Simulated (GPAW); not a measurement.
# Ag L₃ edge of LiAg (Pm-3m): cell size and cost

How large a supercell does the Ag L₃ edge of LiAg (Pm-3m) need, and what does it cost? The absorber has 8 Li at 2.74 Å and 6 Ag at 3.17 Å (cube and octahedron, as in bcc, site symmetry m-3m).

The runs were made apart and are set side by side; the one with the holes farthest apart serves as the reference. All curves get a further Gaussian of 1.5 eV full width, so that line shapes and meshes matter less.

## 1. Cost and result by level

| run | hole distance (Å) | k mesh | core time | raw zero (eV) | zero less the added terms (eV) | r.m.s. from the reference after the best shift (%) |
| --- | --- | --- | --- | --- | --- | --- |
| GPAW LDA, 8 atoms | 5.5 | 7×7×7 | 5.2 min | 3396.6 | - | 2 |
| GPAW LDA, 18 atoms | 7.1 | 4×4×4 | 51 min | 3396.6 | - | - |

Times are from shared hosts.

```csv
E (eV),"GPAW LDA, 8 atoms","GPAW LDA, 18 atoms"
-2.00,0.03,0.02
-1.25,0.09,0.08
-0.50,0.19,0.17
0.25,0.32,0.30
1.00,0.43,0.42
1.75,0.49,0.50
2.50,0.54,0.55
3.25,0.62,0.62
4.00,0.76,0.77
4.75,0.99,0.99
5.50,1.28,1.27
6.25,1.51,1.51
7.00,1.55,1.58
7.75,1.41,1.45
8.50,1.21,1.24
9.25,1.08,1.09
10.00,1.02,1.01
10.75,0.99,0.98
11.50,0.98,0.97
12.25,0.99,0.99
13.00,1.02,1.04
13.75,1.04,1.08
14.50,1.03,1.06
15.25,0.98,0.99
16.00,0.92,0.91
16.75,0.92,0.88
17.50,0.99,0.94
18.25,1.12,1.09
19.00,1.28,1.27
19.75,1.39,1.42
20.50,1.45,1.51
21.25,1.47,1.53
22.00,1.46,1.51
22.75,1.45,1.47
23.50,1.43,1.44
24.25,1.42,1.42
25.00,1.40,1.41
25.75,1.38,1.39
26.50,1.37,1.36
27.25,1.36,1.34
28.00,1.36,1.34
28.75,1.39,1.36
29.50,1.41,1.40
30.25,1.43,1.43
31.00,1.42,1.43
31.75,1.37,1.38
```

## 2. Reading

The smallest cell differs from the reference by 2 % r.m.s. after a shift of 0.0 eV at 0.10 of its cost, so it already gives the shape. Its highest intensity below 24 eV lies at 6.8 eV against 6.8 eV. Whether the reference itself is converged wasn't tested.

Only the L₃ part is meant: spin–orbit coupling of the core level isn't computed and the L₂ copy isn't added. The script folds with a Gaussian, whereas the core hole's own line is a Lorentzian, so the onset is too steep and the first peak too high. Lifetime broadening is put in by hand, and intensities beyond about 20 eV depend on it. Some cells keep the holes under 6.5 Å apart, so shapes are probably not fully converged. The structures are entries of the Crystallography Open Database, used as given.

Wall times in the study that this comes from, which may hold more runs than are used here (GPAW, LDA, LiAg, cutoff 500 eV), all on 4 MPI ranks of Arm Neoverse V2, shared host:

| run | atoms | k-mesh | spectrum's k-mesh | empty bands | core hole | runs | wall time |
| --- | --- | --- | --- | --- | --- | --- | --- |
| SCF | 2 | 8×8×8 | – | – | – | 2 | 5 to 5.5 s each |
| SCF | 18 | 4×4×4 | – | – | – | 1 | 2.9 min |
| core-level spectrum | 18 | 4×4×4 | 4×4×4 | 173 | XCH | 1 | 13 min |
| SCF | 8 | 6×6×6 | – | – | – | 1 | 23 s |
| core-level spectrum | 8 | 6×6×6 | 7×7×7 | 79 | XCH | 1 | 78 s |

[Logs are printed without paths, hosts, clocks, repeated set-up lines and the standing remarks that a program may print on its own settings, such as how far it seeks lower states.]

[Hosts, paths, dates, database ids (printed as entryN), source tags and the programs' standing remarks are cut or masked in the printed files.]
